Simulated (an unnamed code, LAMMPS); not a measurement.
**Li+ BF4- in dimethyl sulfoxide at 350 K (142 atoms): support functions against a reference**

Aim: test how closely localised support functions follow the reference on Li+ BF4- in dimethyl sulfoxide at 350 K (142 atoms), and at what cost. A setting counts as converged where the r.m.s. difference of forces stays under 1 % of the r.m.s. force.

Calculated with the unnamed code; Kohn-Sham DFT, PBE+D4, PAW (set soft_2), plane waves.

This is a report of a sequence of runs, with most program output left out.

**1. The starting structure**

The cell holds 142 atoms: 26 C, 13 S, 13 O, 78 H, 2 B, 8 F and 2 Li. Its edges and angles: a = 11.949 Å, b = 11.949 Å, c = 11.949 Å, α = 90.0°, β = 90.0°, γ = 90.0°. 13 dimethyl sulfoxide, 2 Li+, 2 BF4- placed at random, at 1.17 g/cm³; overlaps pushed apart, then 10 ps at 550 K with stiff harmonic cages for PF6 and BF4 with UFF radii; Joung-Cheatham ions (J. Phys. Chem. B 112, 9020 (2008)); MMFF94 bonds, angles, torsions, charges and radii (Halgren, J. Comput. Chem. 17, 490 (1996)) in harmonic and 12-6 forms; charges of ions scaled by 0.8. Snapshot after 30 ps at 350 K and fixed volume.

Limits known from the start: The network of contacts between molecules at the start is that of the classical potential that made the cell, and needn't be the one that DFT or experiment would give. The density was typed from a rule of thumb and may lie off the real one at this temperature. The Brillouin zone is sampled at Γ only, in a cell whose shortest periodic width is 12 Å.

**2. The classical run that made the cell**

A classical potential makes the cell, at a small fraction of what the same run would cost in DFT.

This step: classical MD, stiff harmonic cages for PF6 and BF4 with UFF radii; Joung-Cheatham ions (J. Phys. Chem. B 112, 9020 (2008)); MMFF94 bonds, angles, torsions, charges and radii (Halgren, J. Comput. Chem. 17, 490 (1996)) in harmonic and 12-6 forms; charges of ions scaled by 0.8 (LAMMPS 22 Jul 2025 - Update 4).

in.lmp

```
# Li+ BF4- in dimethyl sulfoxide
units real
atom_style full
boundary p p p
bond_style harmonic
angle_style harmonic
dihedral_style opls
improper_style harmonic
special_bonds lj 0 0 0.5 coul 0 0 0.75
read_data data.lmp
neigh_modify delay 0 every 1 check yes one 4000
comm_modify cutoff 12.0
timestep 0.5
thermo_style custom step time temp pe press density
thermo_modify norm yes
# push overlapping molecules apart
pair_style soft 2.6
pair_coeff * * 0.0
variable a equal ramp(1,60)
fix ad all adapt 1 pair soft a * * v_a
velocity all create 550 586813 mom yes dist gaussian
fix lim all nve/limit 0.03
fix lan all langevin 550 550 50 586814 zero yes
thermo 1000
run 3000 post no
unfix ad
pair_style lj/cut/coul/long 9.0
pair_modify mix arithmetic tail yes
pair_coeff 1 1 0.0678 3.3680   # C
pair_coeff 2 2 0.2681 3.6400   # S
pair_coeff 3 3 0.0763 2.9870   # O
pair_coeff 4 4 0.0216 2.5400   # H
pair_coeff 5 5 0.1800 3.6375   # B
pair_coeff 6 6 0.0500 2.9970   # F
# [... 19 lines left out ...]
compute msd all msd com yes
thermo 7500
fix md all nvt temp 350 350 100
run 30000 post no
print "== T350: mean square displacement over the hold $(c_msd[4]:%.2f) A^2"
unfix md
uncompute msd
write_dump all custom T350.dump id type xs ys zs modify sort id
```

Run with:

```
lmp -in in.lmp -log none -nocite
```

The input also reads data.lmp (atoms, bonds and types; not printed here).

**3. Plane-wave single point**

The first run uses the default basis; a harder plane-wave run follows as the reference for the support functions.

input.yaml

```yaml
crystal:
  lattice:
    - [11.94921, 0.0, 0.0]
    - [0.0, 11.94921, 0.0]
    - [0.0, 0.0, 11.94921]
  atoms:
    - { symbol: C, position: [0.76833, 0.22517, 0.14248] }
    - { symbol: S, position: [0.7704, 0.25907, 0.99745] }
    - { symbol: C, position: [0.65765, 0.16531, 0.96212] }
    - { symbol: O, position: [0.87829, 0.21214, 0.94471] }
    - { symbol: H, position: [0.69278, 0.2586, 0.18025] }
    - { symbol: H, position: [0.77301, 0.13565, 0.15314] }
    - { symbol: H, position: [0.84876, 0.25447, 0.1872] }
    - { symbol: H, position: [0.58629, 0.17912, 0.01868] }
    - { symbol: H, position: [0.69608, 0.08107, 0.96564] }
    - { symbol: H, position: [0.63172, 0.18706, 0.88257] }
    - { symbol: C, position: [0.14387, 0.42679, 0.46745] }
    - { symbol: S, position: [0.18883, 0.36574, 0.59986] }
    - { symbol: C, position: [0.10161, 0.24377, 0.58741] }
    - { symbol: O, position: [0.13555, 0.42885, 0.6968] }
    - { symbol: H, position: [0.18621, 0.51091, 0.46506] }
    - { symbol: H, position: [0.16527, 0.37845, 0.3957] }
    - { symbol: H, position: [0.05196, 0.4426, 0.47329] }
    - { symbol: H, position: [0.01501, 0.26656, 0.55585] }
    - { symbol: H, position: [0.09522, 0.20056, 0.67253] }
    - { symbol: H, position: [0.13726, 0.18518, 0.52511] }
    - { symbol: C, position: [0.18252, 0.28218, 0.94245] }
    - { symbol: S, position: [0.22638, 0.25726, 0.0859] }
    - { symbol: C, position: [0.08509, 0.23404, 0.13244] }
    - { symbol: O, position: [0.27575, 0.36631, 0.12496] }
    - { symbol: H, position: [0.11448, 0.35165, 0.94116] }
    - { symbol: H, position: [0.26082, 0.30521, 0.90043] }
    - { symbol: H, position: [0.15151, 0.20538, 0.90536] }
    - { symbol: H, position: [0.05901, 0.14967, 0.11404] }
    - { symbol: H, position: [0.02117, 0.29202, 0.10159] }
    - { symbol: H, position: [0.08613, 0.25087, 0.22163] }
    - { symbol: C, position: [0.4308, 0.48354, 0.40747] }
    - { symbol: S, position: [0.5268, 0.39914, 0.32613] }
    [... 104 atom lines left out ...]
    - { symbol: F, position: [0.22994, 0.77882, 0.18188] }
    - { symbol: F, position: [0.3342, 0.61987, 0.13679] }
    - { symbol: F, position: [0.26162, 0.6344, 0.30473] }
    - { symbol: F, position: [0.39882, 0.76202, 0.26476] }
    - { symbol: Li, position: [0.40479, 0.46333, 0.09535] }
    - { symbol: Li, position: [0.77584, 0.71415, 0.85594] }
kpoints:
  mp_grid: { grid: [1, 1, 1] }
hamiltonian:
  xc: pbe
  dispersion: d4
scf:
  occupations: { method: fixed }
output:
  forces: true
  stress: true
  populations: intrinsic
  dos:
    method: { smearing: { sigma: 0.1 } }
    de: 0.1
    projected: { site_lists: { B: [B], C: [C], F: [F], H: [H], Li: [Li] } }
  eigenvalues: true
  write_density: true
  write_potential: true
  volumetric_format: npy
  elf: true
```

Run with:

```
dft run input.yaml --threads 8 --pin off --max-ram 15872MiB --backend cpu --events-out ev --progress --plain --runs-dir out
```

Wall time 10 s (8 threads of AMD EPYC 9B14 (Zen 4), shared host); peak memory 2.2 GiB; 70 s of CPU time.

The program notes that the exchange-correlation potential is rough where the density is thin.

Numbers from this run:

```yaml
free_energy: -34071.6569 eV
free_energy_per_atom: -239.9412 eV/atom
scf_cycles: 11
pressure: 0.5974 GPa
r_m_s_force_component: 0.8443 eV/Å
longest_force: 5.209 eV/Å
fermi_energy: 0.1566 eV
spacing_of_highest_filled_and_lowest_empty_level: 3.644 eV
```

The r.m.s. force component of 0.84 eV/Å and the pressure of 0.60 GPa set the scale for the differences below.

**4. Plane waves at 750 eV (750 eV)**

The grid of the support functions holds more waves than the default cutoff, so they are judged against a harder plane-wave run.

input.yaml, the sections that differ from step 3:

```yaml
output:
  forces: true
  eigenvalues: true
basis:
  ecutwfc: "750 eV"
# crystal, kpoints, hamiltonian, scf: as in step 3
```

It took 11 s on 8 threads; peak memory 4.4 GiB.

Forces differ from the reference by 4.5 meV/Å r.m.s., 0.53 % of their size, within a tolerance of 1 %; the energy by -3.1 meV/atom.

**5. Support functions medium**

The cell is solved in localised support functions. Besides, the program derives a nominal cutoff of 631 eV for this run, against the reference's 750.

This step: Kohn-Sham DFT, PBE+D4, PAW (set soft_2), localised support functions (medium) (unnamed code).

input.yaml, the sections that differ from step 4:

```yaml
scf:
  occupations: { method: fixed }
  eigensolver: { kind: { support_functions: { accuracy: medium } } }
  max_iter: 150
# crystal, kpoints, hamiltonian, output: as in step 4
# basis: removed
```

Wall time 54 s (8 threads); peak memory 4.7 GiB.

The program notes that the band table was not solved further than the SCF left it and it switched symmetry off.

Keys that differ from the reference: basis.ecutwfc removed, support_functions.accuracy = "medium" and scf.max_iter = 150.

Forces differ from the reference by 0.64 meV/Å r.m.s., 0.075 % of their size, well within a tolerance of 1 %; the energy by -0.49 meV/atom. It took 4.9 times the reference's time (shared host, so rough).

**6. Support functions low**

With localised support functions most steps grow linearly with size, though the diagonalisation grows faster unless the density matrix is cut; this run measures error and cost at this size. Besides, the program derives a nominal cutoff of 420 eV for this run, against the reference's 750.

This step: Kohn-Sham DFT, PBE+D4, PAW (set soft_2), localised support functions (low) (unnamed code).

input.yaml, the sections that differ from step 5:

```yaml
scf:
  occupations: { method: fixed }
  eigensolver: { kind: { support_functions: { accuracy: low } } }
  max_iter: 150
# crystal, kpoints, hamiltonian, output: as in step 5
```

It took 48 s on 8 threads; peak memory 4.3 GiB; 6 min of CPU time.

Keys that differ from the reference: basis.ecutwfc removed, support_functions.accuracy = "low" and scf.max_iter = 150.

Forces differ from the reference by 0.64 meV/Å r.m.s., 0.075 % of their size, well within a tolerance of 1 %; the energy by -0.49 meV/atom. It took 4.4 times the reference's time (shared host, so rough).

**7. Support functions high**

With localised support functions most steps grow linearly with size, though the diagonalisation grows faster unless the density matrix is cut; this run measures error and cost at this size. Besides, the program derives a nominal cutoff of 795 eV for this run, against the reference's 750.

This step: Kohn-Sham DFT, PBE+D4, PAW (set soft_2), localised support functions (high) (unnamed code).

input.yaml, the sections that differ from step 6:

```yaml
scf:
  occupations: { method: fixed }
  eigensolver: { kind: { support_functions: { accuracy: high } } }
  max_iter: 150
# crystal, kpoints, hamiltonian, output: as in step 6
```

It took 4.3 min on 8 threads; peak memory 13 GiB.

Keys that differ from the reference: basis.ecutwfc removed, support_functions.accuracy = "high" and scf.max_iter = 150.

Forces differ from the reference by 0.43 meV/Å r.m.s., 0.051 % of their size, well within a tolerance of 1 %; the energy by -0.54 meV/atom. It took 24 times the reference's time (shared host, so rough).

**8. Support functions medium, radius 3.45 Å**

The radius confines each support function; a larger one gives more freedom and more work per atom. Besides, the program derives a nominal cutoff of 631 eV for this run, against the reference's 750.

This step: Kohn-Sham DFT, PBE+D4, PAW (set soft_2), localised support functions (medium) (unnamed code).

input.yaml, the sections that differ from step 7:

```yaml
scf:
  occupations: { method: fixed }
  eigensolver: { kind: { support_functions: { accuracy: medium, radius: 3.45 } } }
  max_iter: 150
# crystal, kpoints, hamiltonian, output: as in step 7
```

It took 53 s on 8 threads; peak memory 4.6 GiB; 6.5 min of CPU time.

Keys that differ from the reference: basis.ecutwfc removed, support_functions.accuracy = "medium", support_functions.radius = 3.45 and scf.max_iter = 150.

Forces differ from the reference by 0.69 meV/Å r.m.s., 0.082 % of their size, well within a tolerance of 1 %; the energy by -0.49 meV/atom. It took 4.8 times the reference's time (shared host, so rough).

**9. Support functions medium, radius 3.73 Å**

input.yaml, the sections that differ from step 8:

```yaml
scf:
  occupations: { method: fixed }
  eigensolver: { kind: { support_functions: { accuracy: medium, radius: 3.73 } } }
  max_iter: 150
# crystal, kpoints, hamiltonian, output: as in step 8
```

It took 60 s on 8 threads; peak memory 5.1 GiB.

Keys that differ from the reference: basis.ecutwfc removed, support_functions.accuracy = "medium", support_functions.radius = 3.73 and scf.max_iter = 150.

Forces differ from the reference by 0.55 meV/Å r.m.s., 0.065 % of their size, well within a tolerance of 1 %; the energy by -0.49 meV/atom. It took 5.4 times the reference's time (shared host, so rough).

**10. Support functions medium, radius 3.98 Å**

input.yaml, the sections that differ from step 9:

```yaml
scf:
  occupations: { method: fixed }
  eigensolver: { kind: { support_functions: { accuracy: medium, radius: 3.98 } } }
  max_iter: 150
# crystal, kpoints, hamiltonian, output: as in step 9
```

It took 77 s on 8 threads; peak memory 5.5 GiB; 9.6 min of CPU time.

Keys that differ from the reference: basis.ecutwfc removed, support_functions.accuracy = "medium", support_functions.radius = 3.98 and scf.max_iter = 150.

Forces differ from the reference by 0.48 meV/Å r.m.s., 0.057 % of their size, well within a tolerance of 1 %; the energy by -0.49 meV/atom. It took 7.1 times the reference's time (shared host, so rough).

**11. Support functions medium, radius 4.27 Å**

input.yaml, the sections that differ from step 10:

```yaml
scf:
  occupations: { method: fixed }
  eigensolver: { kind: { support_functions: { accuracy: medium, radius: 4.27 } } }
  max_iter: 150
# crystal, kpoints, hamiltonian, output: as in step 10
```

Wall time 90 s (8 threads); peak memory 6.1 GiB.

Keys that differ from the reference: basis.ecutwfc removed, support_functions.accuracy = "medium", support_functions.radius = 4.27 and scf.max_iter = 150.

Forces differ from the reference by 0.46 meV/Å r.m.s., 0.054 % of their size, well within a tolerance of 1 %; the energy by -0.49 meV/atom. It took 8.2 times the reference's time (shared host, so rough).

**12. Support functions medium, radius 4.8 Å**

input.yaml, the sections that differ from step 11:

```yaml
scf:
  occupations: { method: fixed }
  eigensolver: { kind: { support_functions: { accuracy: medium, radius: 4.8 } } }
  max_iter: 150
# crystal, kpoints, hamiltonian, output: as in step 11
```

Elapsed: 2.1 min, on 8 threads; peak memory 7.4 GiB; 16 min of CPU time.

Keys that differ from the reference: basis.ecutwfc removed, support_functions.accuracy = "medium", support_functions.radius = 4.8 and scf.max_iter = 150.

Forces differ from the reference by 0.43 meV/Å r.m.s., 0.051 % of their size, well within a tolerance of 1 %; the energy by -0.49 meV/atom. It took 12 times the reference's time (shared host, so rough).

**13. Support functions medium, radius 5.33 Å**

input.yaml, the sections that differ from step 12:

```yaml
scf:
  occupations: { method: fixed }
  eigensolver: { kind: { support_functions: { accuracy: medium, radius: 5.33 } } }
  max_iter: 150
# crystal, kpoints, hamiltonian, output: as in step 12
```

Elapsed: 3.1 min, on 8 threads; peak memory 9.3 GiB; 24 min of CPU time.

Keys that differ from the reference: basis.ecutwfc removed, support_functions.accuracy = "medium", support_functions.radius = 5.33 and scf.max_iter = 150.

Forces differ from the reference by 0.41 meV/Å r.m.s., 0.049 % of their size, well within a tolerance of 1 %; the energy by -0.49 meV/atom. It took 17 times the reference's time (shared host, so rough).

**14. Support functions medium, radius 3.02 Å**

The radius confines each support function; a larger one gives more freedom and more work per atom.

input.yaml, the sections that differ from step 13:

```yaml
scf:
  occupations: { method: fixed }
  eigensolver: { kind: { support_functions: { accuracy: medium, radius: 3.02 } } }
  max_iter: 150
# crystal, kpoints, hamiltonian, output: as in step 13
```

Elapsed: 4.8 s, on 8 threads; peak memory 0.64 GiB.

The program refuses radii under 3.38 Å for these atoms at this level.

**15. A changed input**

A doubtful change is made on purpose, to see how the program answers.

This step: Kohn-Sham DFT, PBE+D4, PAW (set soft_2), plane waves (unnamed code).

input.yaml, the sections that differ from step 14:

```yaml
scf:
  occupations: { method: fixed }
  max_iter: 3
output:
  forces: true
# crystal, kpoints, hamiltonian: as in step 14
```

Wall time 3.9 s (8 threads); peak memory 1.9 GiB.

The run stopped without converging, so none of its numbers is a property of the system.

The program's message: “Error: did not converge after 3 iterations: dr2 = 6.88e-2 (threshold 1.00e-6), under the density mixer `msr1`, which `scf.mixing.algorithm: auto` chose by the deck's other keys (type `scf.mixing.algor …”

The fault in the input: too few SCF iterations (scf.max_iter = 3). The fix is to allow more cycles.

**16. Another setting: scf.occupations.method = "tetrahedron_uncorrected"**

Changed here: scf.occupations.method = "tetrahedron_uncorrected".

input.yaml, the sections that differ from step 15:

```yaml
scf:
  occupations: { method: tetrahedron_uncorrected }
output:
  forces: true
  stress: true
  populations: intrinsic
  dos:
    method: { smearing: { sigma: 0.1 } }
    de: 0.1
    projected: { site_lists: { B: [B], C: [C], F: [F], H: [H], Li: [Li] } }
  eigenvalues: true
# crystal, kpoints, hamiltonian: as in step 15
```

The job ended after 9.8 s (8 threads; peak memory 2.1 GiB).

Notices of the run: tetrahedra set aside.

The program set the tetrahedra aside and kept another filling, so they aren't tested. Forces differ from the reference by 0.003 meV/Å r.m.s., 4.0e-4 % of their size.

**17. The ladder side by side**

Differences are against the plane-wave reference (Kohn-Sham DFT, PBE+D4, PAW (set soft_2), plane waves), whose r.m.s. force component is 0.844 eV/Å. Energies are set beside the reference only for runs with its functional, potentials and electron count. Times are for 8 threads of AMD EPYC 9B14 (Zen 4), shared host. The reference's time includes the DOS, ELF, the stress and grids, which some other runs skip.

```
                                               run  Δ force, r.m.s. (meV/Å)  share of r.m.s. force (%)  Δ energy (meV/atom)  Δ pressure (GPa)  Δ gap (eV)  cycles   time  host memory (GiB)
                                         reference                        -                          -                    -                 -           -      11   10 s                2.2
                    plane waves at 750 eV (750 eV)                     4.49                      0.531                -3.13                 -      2.0e-4      11   11 s                4.4
scf.occupations.method = "tetrahedron_uncorrected"                    0.003                     4.0e-4                    0                 0           0      11  9.8 s                2.1
```

(Continued in part 2 of 2.)

[Logs are printed without paths, hosts, clocks, repeated set-up lines and the standing remarks that a program may print on its own settings, such as how far it seeks lower states.]

[Hosts, paths, dates, database ids (printed as entryN), source tags and the programs' standing remarks are cut or masked in the printed files.]

[The MMFF94 radii named for the starting cell were scaled by 0.96; in molecules described by MMFF94, hydrogen bound to N, O or S took a small fixed 12-6 site in their place.]
